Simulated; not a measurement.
# H_i (antibonding, by C) in SiC (P6_3mc), charge +1, part 2 of 2

One charge state (+1) of a hydrogen interstitial in SiC (P6_3mc), run in a cell of 108 host atoms with 1 H put in.

Plane-wave PAW DFT, r2SCAN and HSE06; relaxation and single points of a defect supercell at fixed charge in a uniform background.

So far: Starting point; Geometry, r2SCAN.

In doubt: a hybrid run on one k-point, which bears on gaps, levels and energies.

## (3) Relaxation, HSE06

Level of this step: plane-wave PAW DFT, HSE06; relaxation of all atoms of a supercell at fixed charge in a uniform background; PAW set soft_1.

A change of functional changes the forces, most of all where a carrier localises, so the structure is relaxed again under HSE06.

File qp1.hrelax/input.yaml:

```yaml
crystal:
  checkpoint: "../qp1.relax.run"
  host: checkpoint
total_charge: 1
basis:
  ecutwfc: 420
  xc_grid: 2
hamiltonian:
  xc: hse06
  pseudopotentials: { kind: paw, paw: { folder: soft_1 } }
kpoints:
  mp_grid: { grid: [1, 1, 1], shift: [0.25, 0.25, 0.25] }
scf:
  occupations: { method: fixed }
  max_iter: 80
output:
  forces: true
  charged_corrections:
    epsilon: [7.09, 7.09, 7.35]
    static_epsilon: [10.43, 10.43, 10.95]
    defect_position: [0.490717, 0.509283, 0.565916]
relax:
  f_tol: 0.03
  max_steps: 40
  escape_saddle: false
checkpoint:
  write: "../qp1.hrelax.run"
  compress: false
  write_wavefunctions: true
  write_every: 100000
```

The run is started by

```
$ dft run input.yaml --threads 8 --pin off --max-ram 18841MiB --backend cpu --events-out ev --progress --plain --runs-dir out
```

Numbers of over 12 decimals in the logs are rounded to 6 here.

The program printed:

```text
[...]
Warning: kpoints.mp_grid.shift: disabling space-group detection — at a shift other than 0 and half a step a hybrid functional's run that is held to the crystal's symmetry can end above its lowest state, and by default nothing tells of it, so the full k-mesh [...]
crystal.checkpoint: the structure is that of <dir>, a `relax` run, at its step 6: its result, under r2scan at a charge of 1 e; 109 atoms read, 0 with a starting moment; this deck's functional is hse06; no density is read with it (checkpoint.read); [...]
exact exchange: scf.exx.singularity resolves to wigner_seitz, which cuts the screened interaction at the faces of the exchange supercell's Wigner-Seitz cell, so that each pair interacts once, at the shortest of its separations (the periodic images that this [...]
[...]
davidson cushion auto → on  (no smearing: the cushion is to keep the highest requested band from converging to the state above it; pin scf.eigensolver.cushion to override)
Crystal: 109 atoms, lattice volume = 1116.095 Å³
Basis set: ecut = 420 eV, 21747 PW (Γ), exchange–correlation on 128×128×216 points (8 copies of the dense FFT grid, shifted against one another)
Bands: 325, of which v1, the nominal top of the filled ones, is band 216 counted from 1 (215 counted from 0)
Symmetry: 1 space group operations
k-points: 1
[...]
SCF iter   1: F=—  HF=-48016.566133 eV  |F-HF|=—  |Δ(HF+E_count)|=         —  Δρ=1.39e-1  dr2=2.65e2  ethr=1.00e-1  ⟨swp⟩=6.0  Hψ=1288  notcnv=0
[...]
SCF iter  14: F=-47935.394575 eV  HF=-47935.394575 eV  |F-HF|=5.81e-8  |Δ(HF+E_count)|=   1.62e-7  Δρ=2.51e-6  dr2=8.47e-8  ethr=1.55e-10  ⟨swp⟩=4.0  Hψ=880  notcnv=0
SCF 1 converged in 14 iterations: F = -47935.394575 eV  dr2 = 8.47e-8
[...]
Exchange kernel: α = 0.2500, screened, ω = 0.2079 Å⁻¹, Wigner–Seitz truncation, v(0) = 889.3180 eV·Å³, q-mesh 1×1×1, nearest image of the exchange supercell L = 9.24 Å, pair-density grid 40×40×72, without the augmentation charges, whose exchange is taken in [...]
Frozen-core exchange: fock
[...]
SCF iter   7: F=-47970.032366 eV  HF=-47970.032391 eV  |F-HF|=2.53e-5  |Δ(HF+E_count)|=   8.78e-5  Δρ=5.22e-5  dr2=4.74e-5  ethr=7.27e-8  ⟨swp⟩=3.0  Hψ=772  notcnv=0
SCF 2 stopped early in 7 iterations: F = -47970.032366 eV  dr2 = 4.74e-5
  Residual-converged pass: ⟨swp⟩=4.0  Hψ=1009  notcnv=0  max |occ|·‖R‖ = 5.0e-6 eV (tolerance 6.7e-6 eV)  dr2=4.69e-5  dr2_onsite=4.49e-7  max |Δocc| = 0.0e0
hybrid outer 1: dexx = +1.417e-1 eV, tail = 1.18e-4 eV
SCF iter   1: F=—  HF=-47970.031599 eV  |F-HF|=—  |Δ(HF+E_count)|=         —  Δρ=2.25e-5  dr2=2.63e-5  ethr=1.36e-7  ⟨swp⟩=7.0  Hψ=790  notcnv=0
[...]
SCF iter   5: F=-47970.031595 eV  HF=-47970.031595 eV  |F-HF|=6.55e-11  |Δ(HF+E_count)|=   4.57e-8  Δρ=1.14e-6  dr2=8.20e-9  ethr=5.41e-11  ⟨swp⟩=5.0  Hψ=840  notcnv=0
SCF 3 converged in 5 iterations: F = -47970.031595 eV  dr2 = 8.20e-9
[...]
hybrid outer 2: dexx = +6.815e-7 eV, tail = 1.90e-8 eV, Δε = 1.43e-3 eV (about 2.99e-5 eV left of the loop's levels), ΔF = 2.92e-3 eV/Å (tail 2.09e-4)
relax step   1: F+E_penalty+E_count = -47970.03159501 eV  Δ(F+E_penalty+E_count) = +0.000e0 eV  max|allowed force component| = 1.085e-1 eV/Å  Δτ_max = 0.0000 Å  (26 SCF iters, accepted)
[...]
relax step   2: F+E_penalty+E_count = -47970.03216260 eV  Δ(F+E_penalty+E_count) = -5.676e-4 eV  max|allowed force component| = 4.245e-2 eV/Å  Δτ_max = 0.0059 Å  (12 SCF iters, accepted)
[...]
relax step   3: F+E_penalty+E_count = -47970.03226577 eV  Δ(F+E_penalty+E_count) = -1.032e-4 eV  max|allowed force component| = 7.322e-3 eV/Å  Δτ_max = 0.0021 Å  (11 SCF iters, accepted)
hybrid SCF converged: 2 outer / 11 inner (+0 warm-up), last move |dexx| = 5.27e-10 eV, tail = 2.89e-9 eV
Stability not checked: this state was not tested for a lower state beside it, because the functional holds exact exchange (a hybrid, or Hartree-Fock), whose exchange loop this test does not read (fock_operator; see scf.lower_state_search)
Free energy (F): -47970.032266 eV
[...]
Internal energy: -47970.032266 eV  (E = F + TS)
E sigma→0 (E₀):  -47970.032266 eV
Fermi energy:    8.640450 eV
[...]
--- Forces (eV/Å), atoms counted from 1 ---
  atom   1  Si     0.00026191     0.00224439    -0.00057248
  atom   2  Si     0.00140332     0.00060859    -0.00058327
  [... 12 atoms left out ...]
  atom  15  Si    -0.00119943     0.00067000     0.00120208
  [... 7 atoms left out ...]
  atom  23  C      0.00164639     0.00182551     0.00057410
  [... 27 atoms left out ...]
  atom  51  Si    -0.00111528     0.00178370    -0.00417952
  [... 1 atom left out ...]
  atom  53  Si    -0.00094425    -0.00005372     0.00138846
  [... 3 atoms left out ...]
  atom  57  C     -0.00084444    -0.00036194    -0.00064769
  [... 1 atom left out ...]
  atom  59  C      0.00206737     0.00650053     0.00732157
  [... 3 atoms left out ...]
  atom  63  Si    -0.00091867     0.00105152     0.00059855
  [... 7 atoms left out ...]
  atom  71  C      0.00032153     0.00012440     0.00047717
  [... 29 atoms left out ...]
  atom 101  Si    -0.00062534    -0.00358768     0.00319370
  [... 7 atoms left out ...]
  atom 109  H     -0.00395667    -0.00231033    -0.00416490
  max |Σ_I F_I| component: 5.03e-5 eV/Å
[...]
--- Band table (eV) ---
[...]
guard bands above this table: 30 of the run's 325 bands. The solve was not asked for them (output.publish_guard_bands: true or output.eigenvalues: true publishes all)
--- Relaxed structure (3 steps of the walk, 3 accepted, 0 SCFs on fresh bases) ---
  F+E_penalty+E_count = -47970.03226577 eV   max|allowed force component| = 7.322e-3 eV/Å
  atoms:
    - { symbol: Si, position: [0.112011, 0.221202, 0.833803] }
    - { symbol: Si, position: [0.221235, 0.110113, 0.331901] }
    [... 12 atoms left out ...]
    - { symbol: Si, position: [0.222083, 0.442751, 0.667319] }
    [... 7 atoms left out ...]
    - { symbol: C, position: [0.222056, 0.443643, 0.541500] }
    [... 27 atoms left out ...]
    - { symbol: Si, position: [0.558834, 0.441054, 0.673770] }
    [... 1 atom left out ...]
    - { symbol: Si, position: [0.321911, 0.324011, 0.496230] }
    [... 3 atoms left out ...]
    - { symbol: C, position: [0.446180, 0.554077, 0.708398] }
    [... 1 atom left out ...]
    - { symbol: C, position: [0.552234, 0.447499, 0.543081] }
    [... 3 atoms left out ...]
    - { symbol: Si, position: [0.557559, 0.778236, 0.667352] }
    [... 7 atoms left out ...]
    - { symbol: C, position: [0.556824, 0.778381, 0.541476] }
    [... 29 atoms left out ...]
    - { symbol: Si, position: [0.676688, 0.678862, 0.495978] }
    [... 7 atoms left out ...]
    - { symbol: H, position: [0.489050, 0.515588, 0.567105] }
```

It took 11 min on 8 threads of Arm Neoverse V1, shared host; peak memory 3.5 GiB.

The steps of the relaxation:

```
step  energy less that of the first step (eV)  largest force component (eV/Å)
   1                                   0.0000                          0.1085
   2                                  -0.0006                          0.0425
   3                                  -0.0007                          0.0073
```

The largest force component ends at 0.0073 eV/Å, within the tolerance of 0.03 eV/Å. The energy fell by 0.00 eV.

Neighbours of H109 at the end:

```
 atom  distance (Å)
  C59         1.111
Si101         1.954
 Si53         1.982
 Si51         1.982
  C71         2.217
  C57         2.232
  C23         2.244
 Si63         2.654
 Si65         2.665
 Si15         2.677
```

## (4) Levels and charges at this geometry

This run also reports how far each state near the gap is spread.

File qp1.hybq/input.yaml:

```yaml
crystal:
  checkpoint: "../qp1.hrelax.run"
  host: checkpoint
total_charge: 1
basis:
  ecutwfc: 420
  xc_grid: 2
hamiltonian:
  xc: hse06
  pseudopotentials: { kind: paw, paw: { folder: soft_1 } }
kpoints:
  mp_grid: { grid: [1, 1, 1], shift: [0.25, 0.25, 0.25] }
scf:
  occupations: { method: fixed }
  max_iter: 80
output:
  forces: true
  charged_corrections:
    epsilon: [7.09, 7.09, 7.35]
    static_epsilon: [10.43, 10.43, 10.95]
    defect_position: [0.490717, 0.509283, 0.565916]
  eigenvalues: true
  eigenstates: { localisation: true }
  populations: true
checkpoint:
  read: "../qp1.hrelax.run"
  write: "../qp1.hybq.run"
  compress: false
  write_wavefunctions: false
  write_every: 100000
```

The program printed:

```text
[...]
Crystal: 109 atoms, lattice volume = 1116.095 Å³
Basis set: ecut = 420 eV, 21747 PW (Γ), exchange–correlation on 128×128×216 points (8 copies of the dense FFT grid, shifted against one another)
Bands: 325, of which v1, the nominal top of the filled ones, is band 216 counted from 1 (215 counted from 0)
Symmetry: 1 space group operations
k-points: 1
[...]
Stability of the state it starts from, as read at its close in the unpolarized treatment: not read, because the functional holds exact exchange (a hybrid, or Hartree-Fock), whose exchange loop this test does not read (fock_operator)
[...]
Frozen-core exchange: fock
[...]
SCF iter   2: F=-47970.032266 eV  HF=-47970.032266 eV  |F-HF|=1.60e-10  |Δ(HF+E_count)|=  1.75e-10  Δρ=2.59e-7  dr2=4.24e-10  ethr=2.93e-12 (applied; sched 1.00e-12)  ⟨swp⟩=2.0  Hψ=715  notcnv=0
SCF 1 converged in 2 iterations: F = -47970.032266 eV  dr2 = 4.24e-10
[...]
[... 7 atoms left out ...]
  atom  71  C      0.00031935     0.00013881     0.00048073
  [... 29 atoms left out ...]
  atom 101  Si    -0.00062427    -0.00358067     0.00319470
  [... 7 atoms left out ...]
  atom 109  H     -0.00393826    -0.00231924    -0.00416851
  max |Σ_I F_I| component: 3.76e-5 eV/Å
[...]
F Makov-Payne    = n/a  (the rows are of the electrons' constant alone; dft place-levels tells what screens the charge)
[...]
--- Band table (eV) ---
[...]
--- Löwdin populations: 109 sites ---
  site symbol       q [e]
     0     Si      2.9516
     1     Si      2.9511
[...]
14     Si      2.9765
[...]
22      C      4.9507
[...]
50     Si      2.9409
  [... 1 atom left out ...]
    52     Si      2.9410
[...]
56      C      4.9506
  [... 1 atom left out ...]
    58      C      4.9435
  [... 3 atoms left out ...]
    62     Si      2.9769
  [... 7 atoms left out ...]
    70      C      4.9508
  [... 29 atoms left out ...]
   100     Si      2.9387
  [... 7 atoms left out ...]
   108      H      0.7000
  spilling = 0.009948 (of n_electrons = 432.000000)
[key lines of the parts left out:]
Free energy (F): -47970.032266 eV
Fermi energy:    8.640449 eV
```

Run time: 2.8 min. Hardware: 8 threads; peak memory 3.8 GiB; 20 min of CPU time.

From eigenstates.tsv, first k-point; energies on the run's zero. The participation number counts the atoms that a state is spread over, of 109; bands count from 0.

```
spin  band  energy (eV)  occupation  participation  largest share on  share
both   210        8.154        2.00           68.8               C72   0.03
both   211        8.236        2.00           69.9               C68   0.03
both   212        8.397        2.00           79.8              C103   0.02
both   213        8.422        2.00           72.2               C24   0.03
both   214        8.471        2.00           68.3               C72   0.03
both   215        8.640        2.00           76.9               C36   0.02
both   216       12.245        0.00           78.8              Si51   0.03
both   217       12.307        0.00           89.5              Si89   0.02
both   218       12.611        0.00           87.7              Si16   0.02
both   219       12.653        0.00           83.6              Si52   0.02
both   220       12.854        0.00          101.2              Si89   0.02
```

Under HSE06 at one point at (¼, ¼, ¼), the highest filled state is spread over 77 of 109 atoms, and the lowest empty one, 3.60 eV above it, is spread over 79 of 109 atoms.

Löwdin populations of the atoms near the centre, and their excess over far atoms of the same element, which can also hold differences between inequivalent host sites (the log counts sites from 0):

```
 atom  distance from the centre (Å)  electrons  excess
 H109                          0.07      0.700       -
  C59                          1.04      4.944  -0.005
 Si53                          1.95      2.941  -0.019
Si101                          1.96      2.939  -0.021
 Si51                          1.96      2.941  -0.019
  C57                          2.27      4.951   0.002
  C23                          2.27      4.951   0.002
  C71                          2.27      4.951   0.002
```

## (5) Results

```yaml
charge: +1
total_moment: none, the run has no spin polarisation
energy_gained_in_the_first_finished_relaxation_of_this_state_as_set_up: 3.89 eV, from the start as set up
largest_displacement_from_the_places_given_at_the_start_hse06: 0.12 Å, counted against the far atoms
neighbours_of_h109_hse06: C 1.11, Si 1.95, Si 1.98, Si 1.98, C 2.22, C 2.23, C 2.24 Å
highest_filled_state_at_the_first_k_point: spread over 77 of 109 atoms
lowest_empty_state_at_the_first_k_point: 3.60 eV above it, spread over 79 of 109 atoms
```

At charge +1 the cell relaxes by 3.89 eV from its start (a figure that depends in part on that start) in its first finished relaxation; after the last one (HSE06) atoms stand up to 0.12 Å from the places given at the start; at the first k-point the highest filled state is spread over 77 of 109 atoms and the lowest empty one lies 3.60 eV above it. The energy fell by 3.887 eV from the randomly displaced start; against the sites as typed, Si101 ends farthest off, by 0.12 Å, once the mean shift is taken out. Under HSE06, from the first step to the last the energy fell by 0.001 eV, and the largest move was 0.008 Å (H109). Limits: one k-point off the zone centre stands for the whole zone.

[Logs are printed without paths, hosts, clocks, repeated set-up lines and the standing remarks that a program may print on its own settings, such as how far it seeks lower states.]

[Hosts, paths, dates, database ids (printed as entryN), source tags and the programs' standing remarks are cut or masked in the printed files.]

[A defect's name tells the site on which it was built; relaxed atoms can leave that site.]

[For some hosts the program warned that the k-mesh of the response run may be too coarse for force constants and the static dielectric constant; such warnings are not shown here.]
